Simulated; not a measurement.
## Preparing CdSe (P6_3mc) as a host crystal

Aim: the runs on the perfect crystal CdSe (P6_3mc) that a defect calculation needs first.

Main program and level: unnamed code; plane-wave PAW DFT, r2SCAN; relaxation of the host's cell and atoms; PAW set soft_1, in the first sound run; inputs show where later runs differ.

Most raw output is cut from this account.

## 1. Set-up

It takes space group P6_3mc (No. 186, hexagonal). Conventional cell: a = 4.300 Å, b = 4.300 Å, c = 7.000 Å, α = 90.00°, β = 90.00°, γ = 120.00°. Cd has 4 Se at 2.63 Å nearest. Nearest to Se lie 4 Cd at 2.63 Å. Farther neighbours and most contacts between anions are not listed.

## 2. Host cell relaxation

Cell and atoms are relaxed together, until forces and stress fall under their thresholds.

Input file cell/input.yaml:

```yaml
crystal:
  lattice:
    - [4.3, 0.0, 0.0]
    - [-2.15, 3.7239092, 0.0]
    - [0.0, 0.0, 7.0]
  atoms:
    - { symbol: Cd, position: [0.333333, 0.666667, 0.0] }
    - { symbol: Cd, position: [0.666667, 0.333333, 0.5] }
    - { symbol: Se, position: [0.333333, 0.666667, 0.376] }
    - { symbol: Se, position: [0.666667, 0.333333, 0.876] }
basis:
  ecutwfc: 500
  xc_grid: 2
hamiltonian:
  xc: r2scan
  pseudopotentials: { kind: paw, paw: { folder: soft_1 } }
kpoints:
  mp_grid: { grid: [8, 8, 4] }
scf:
  occupations: { method: fixed }
  max_iter: 100
relax:
  f_tol: 0.005
  max_steps: 60
  cell: {}
output:
  forces: true
  stress: true
checkpoint:
  write: "../cell.run"
  compress: false
  write_wavefunctions: false
  write_every: 100000
```

Launch:

```bash
$ dft run input.yaml --threads 32 --pin off --max-ram 56524MiB --backend cuda --events-out ev --progress --plain --runs-dir out --max-vram 78GiB
```

It took 1.9 s on 1 × NVIDIA GB200 with 32 threads of Arm Neoverse V2, shared host; peak memory 1.1 GiB; 8.9 s of CPU time.

Step by step:

```tsv
step	energy less that of the first step (eV)	largest force component (eV/Å)	pressure (GPa)	volume (Å³)
1	0.0000	0.0087	1.63	112.09
2	-0.0124	0.0010	-0.61	116.88
3	-0.0156	0.0006	-0.03	115.53
4*	-0.0168	0.0006	-0.03	115.53
```

Relaxation steps marked * repeat the geometry before them on a plane-wave basis chosen anew for their cell, so energy and pressure can jump there.

```tsv
conventional cell, symmetrised	before	after	change
a (Å)	4.300	4.341	+1.0 %
b (Å)	4.300	4.341	+1.0 %
c (Å)	7.000	7.080	+1.1 %
volume (Å³/atom)	28.02	28.88	+3.1 %
```

Final coordinates:

```xyz
4
Lattice="4.3409 0.0000 0.0000 -2.1704 3.7593 0.0000 0.0000 0.0000 7.0797" Properties=species:S:1:pos:R:3 pbc="T T T"
Cd    0.0000    2.5062    0.0004
Cd    2.1704    1.2531    3.5402
Se    0.0000    2.5062    2.6615
Se    2.1704    1.2531    6.2014
```

Numbers from this step:

| Quantity | Value |
| --- | --- |
| pressure | -0.03080 GPa |

The relaxation ends with a largest force component of 5.9e-4 eV/Å and a pressure of -0.03 GPa.

## 3. Dielectric tensors of the host

The response to a uniform electric field gives the electronic dielectric tensor.

This step: plane-wave PAW DFPT, PBEsol; dielectric tensors, Born charges and zone-centre modes of the host; PAW set soft_1.

Input file eps/input.yaml:

```yaml
crystal:
  lattice:
    - [4.3408983867, 0.0, 0.0]
    - [-2.1704491933, 3.7593282781, 0.0]
    - [0.0, 0.0, 7.0796634709]
  atoms:
    - { symbol: Cd, position: [0.3333333333, 0.6666666667, 5.72239e-05] }
    - { symbol: Cd, position: [0.6666666667, 0.3333333333, 0.5000572239] }
    - { symbol: Se, position: [0.3333333333, 0.6666666667, 0.3759427761] }
    - { symbol: Se, position: [0.6666666667, 0.3333333333, 0.8759427761] }
basis:
  ecutwfc: 420
hamiltonian:
  xc: pbesol
  pseudopotentials: { kind: paw, paw: { folder: soft_1 }, xc_functional: pbe }
kpoints:
  mp_grid: { grid: [6, 6, 4] }
scf:
  occupations: { method: fixed }
  max_iter: 100
phonons:
  method: dfpt
  dielectric: true
  rigid_motions: translations
```

Wall time 15 s (1 × NVIDIA GB200 with 32 threads); peak memory 5.4 GiB; 2.6 min of CPU time.

Electronic dielectric tensor:

```
8.02 0.00 0.00
0.00 8.02 0.00
0.00 0.00 8.09
```

Static dielectric tensor:

```
11.43  0.00  0.00
 0.00 11.43  0.00
 0.00  0.00 12.09
```

The principal values of the electronic dielectric tensor are 8.02, 8.02 and 8.09. The principal values of the static dielectric tensor are 11.43, 11.43 and 12.09.

## 4. Primitive cell on a dense mesh

A dense mesh gives the host's converged energy, against which the supercell's sampling is tested.

This step: plane-wave PAW DFT, r2SCAN; single point of the host's primitive cell on a dense mesh; PAW set soft_1.

Input file dense/input.yaml:

```yaml
crystal:
  lattice:
    - [4.3408983867, 0.0, 0.0]
    - [-2.1704491933, 3.7593282781, 0.0]
    - [0.0, 0.0, 7.0796634709]
  atoms:
    - { symbol: Cd, position: [0.3333333333, 0.6666666667, 5.72239e-05] }
    - { symbol: Cd, position: [0.6666666667, 0.3333333333, 0.5000572239] }
    - { symbol: Se, position: [0.3333333333, 0.6666666667, 0.3759427761] }
    - { symbol: Se, position: [0.6666666667, 0.3333333333, 0.8759427761] }
basis:
  ecutwfc: 500
  xc_grid: 2
hamiltonian:
  xc: r2scan
  pseudopotentials: { kind: paw, paw: { folder: soft_1 } }
kpoints:
  mp_grid: { grid: [8, 8, 4] }
scf:
  occupations: { method: fermi_dirac, width: 0.01 }
  max_iter: 80
```

Elapsed: 1.1 s, on 1 × NVIDIA GB200 with 32 threads; peak memory 1.1 GiB; 2.5 s of CPU time.

## 5. Self-consistent run

This step: plane-wave PAW DFT, r2SCAN; single point of the defect-free supercell, a test of its k-points; PAW set soft_1.

System of this step: CdSe (P6_3mc). The cell holds 72 atoms: 36 Cd and 36 Se. Cell: a = 13.023 Å, b = 13.023 Å, c = 14.159 Å, α = 90.0°, β = 90.0°, γ = 120.0°.

Input file pristine.sampling/input.yaml:

```yaml
crystal:
  lattice:
    - [13.02269516, 0.0, 0.0]
    - [-6.51134758, 11.2779848343, 0.0]
    - [0.0, 0.0, 14.1593269417]
  atoms:
    - { symbol: Cd, position: [0.1111111111, 0.2222222222, 2.8612e-05] }
    - { symbol: Cd, position: [0.2222222222, 0.1111111111, 0.250028612] }
    - { symbol: Se, position: [0.1111111111, 0.2222222222, 0.187971388] }
    - { symbol: Se, position: [0.2222222222, 0.1111111111, 0.437971388] }
    - { symbol: Cd, position: [0.1111111111, 0.2222222222, 0.500028612] }
    - { symbol: Cd, position: [0.2222222222, 0.1111111111, 0.7500286119] }
    - { symbol: Se, position: [0.1111111111, 0.2222222222, 0.687971388] }
    - { symbol: Se, position: [0.2222222222, 0.1111111111, 0.937971388] }
[... 60 atom lines left out ...]
    - { symbol: Cd, position: [0.7777777778, 0.8888888889, 0.500028612] }
    - { symbol: Cd, position: [0.8888888889, 0.7777777778, 0.7500286119] }
    - { symbol: Se, position: [0.7777777778, 0.8888888889, 0.687971388] }
    - { symbol: Se, position: [0.8888888889, 0.7777777778, 0.937971388] }
basis:
  ecutwfc: 500
  xc_grid: 2
hamiltonian:
  xc: r2scan
  pseudopotentials: { kind: paw, paw: { folder: soft_1 } }
kpoints:
  mp_grid: { grid: [1, 1, 1], shift: [0.25, 0.25, 0.25] }
scf:
  occupations: { method: fermi_dirac, width: 0.01 }
  max_iter: 80
```

Wall time 1.9 s (1 × NVIDIA GB200 with 32 threads); peak memory 1.5 GiB; 5.1 s of CPU time.

This step gave:

```
energy over dense mesh : -0.01374 eV/atom
```

## 6. Defect free supercell relaxed from its symmetric sites

This cell, the one that will hold the defects, is built from the relaxed host. Its coarser k-points can move the atoms a little, so it is relaxed from the symmetric sites, as the reference for the test of stability.

This step: plane-wave PAW DFT, r2SCAN; relaxation of the defect-free supercell from its symmetric sites; PAW set soft_1.

pristine.symmetric/input.yaml, as its differences from pristine.sampling/input.yaml of step 5:

```diff
@@ -89 +89,12 @@
   max_iter: 80
+output:
+  forces: true
+relax:
+  f_tol: 0.01
+  max_steps: 60
+  escape_saddle: false
+checkpoint:
+  write: "../pristine.symmetric.run"
+  compress: false
+  write_wavefunctions: false
+  write_every: 100000
```

It took 4.4 s on 1 × NVIDIA GB200 with 32 threads; peak memory 1.6 GiB.

Relaxation path:

```tsv
step	energy less that of the first step (eV)	largest force component (eV/Å)
1	0.0000	0.0176
2	-0.0034	0.0026
```

First to last step the energy falls by 0.003 eV; the largest move, 0.008 Å, is that of Cd61 and 34 other atoms alike.

## 7. Defect free supercell relaxed from displaced atoms

This step: plane-wave PAW DFT, r2SCAN; relaxation of the defect-free supercell from random displacements, a test of the host's stability; PAW set soft_1.

pristine.rattled/input.yaml, as its differences from pristine.symmetric/input.yaml of step 6:

```diff
@@ -93,6 +93,6 @@
   f_tol: 0.01
-  max_steps: 60
-  escape_saddle: false
+  max_steps: 120
+  random_displacement: { amplitude: 0.08, seed: 2477 }
 checkpoint:
-  write: "../pristine.symmetric.run"
+  write: "../pristine.rattled.run"
   compress: false
```

Elapsed: 9.9 s, on 1 × NVIDIA GB200 with 32 threads; peak memory 1.7 GiB; 23 s of CPU time.

Relaxation path:

```tsv
step	energy less that of the first step (eV)	largest force component (eV/Å)
1	0.0000	1.0574
2	-1.0400	0.6204
3	-1.4262	0.0185
4	-1.4262	0.0183
5	-1.4266	0.0117
6	-1.4271	0.0069
```

The relaxation ends 20 meV an atom lower than the displaced start, with a largest force component of 0.0069 eV/Å.

## 8. What came out

| Quantity | Value |
| --- | --- |
| primitive cell vectors, lengths | 4.341, 4.341, 7.080 Å |
| electronic dielectric constant | principal values (8.02, 8.02, 8.09) |
| static dielectric constant | principal values (11.43, 11.43, 12.09) |
| gap on the k-mesh of the response run (PBEsol) | 0.48 eV |
| supercell relaxed in its symmetry less the displaced and relaxed one | 0.000 eV |
| energy an atom at one point at (¼, ¼, ¼) less that on the dense mesh | -0.014 eV |

What this shows: Step 7: The energy fell by 1.427 eV from the randomly displaced start; against the sites as typed, Cd1 ends farthest off, by 0.01 Å, once the mean shift is taken out. The displaced cell ends within 0.01 eV of the symmetric one relaxed in its symmetry, so no lower structure shows in this supercell. The k-mesh can miss the band edges, so this gap is an upper bound at this level. All at zero temperature.

[Logs are printed without paths, hosts, clocks, repeated set-up lines and the standing remarks that a program may print on its own settings, such as how far it seeks lower states.]

[Hosts, paths, dates, database ids (printed as entryN), source tags and the programs' standing remarks are cut or masked in the printed files.]

[Runs of the host that timed out are not shown.]

[For some hosts the program warned that the k-mesh of the response run may be too coarse for force constants and the static dielectric constant; such warnings are not always shown.]

[The program warned that the k-mesh of a response run behind this text may be too coarse: force constants, and the static dielectric constant and all else formed from them, are not shown converged.]
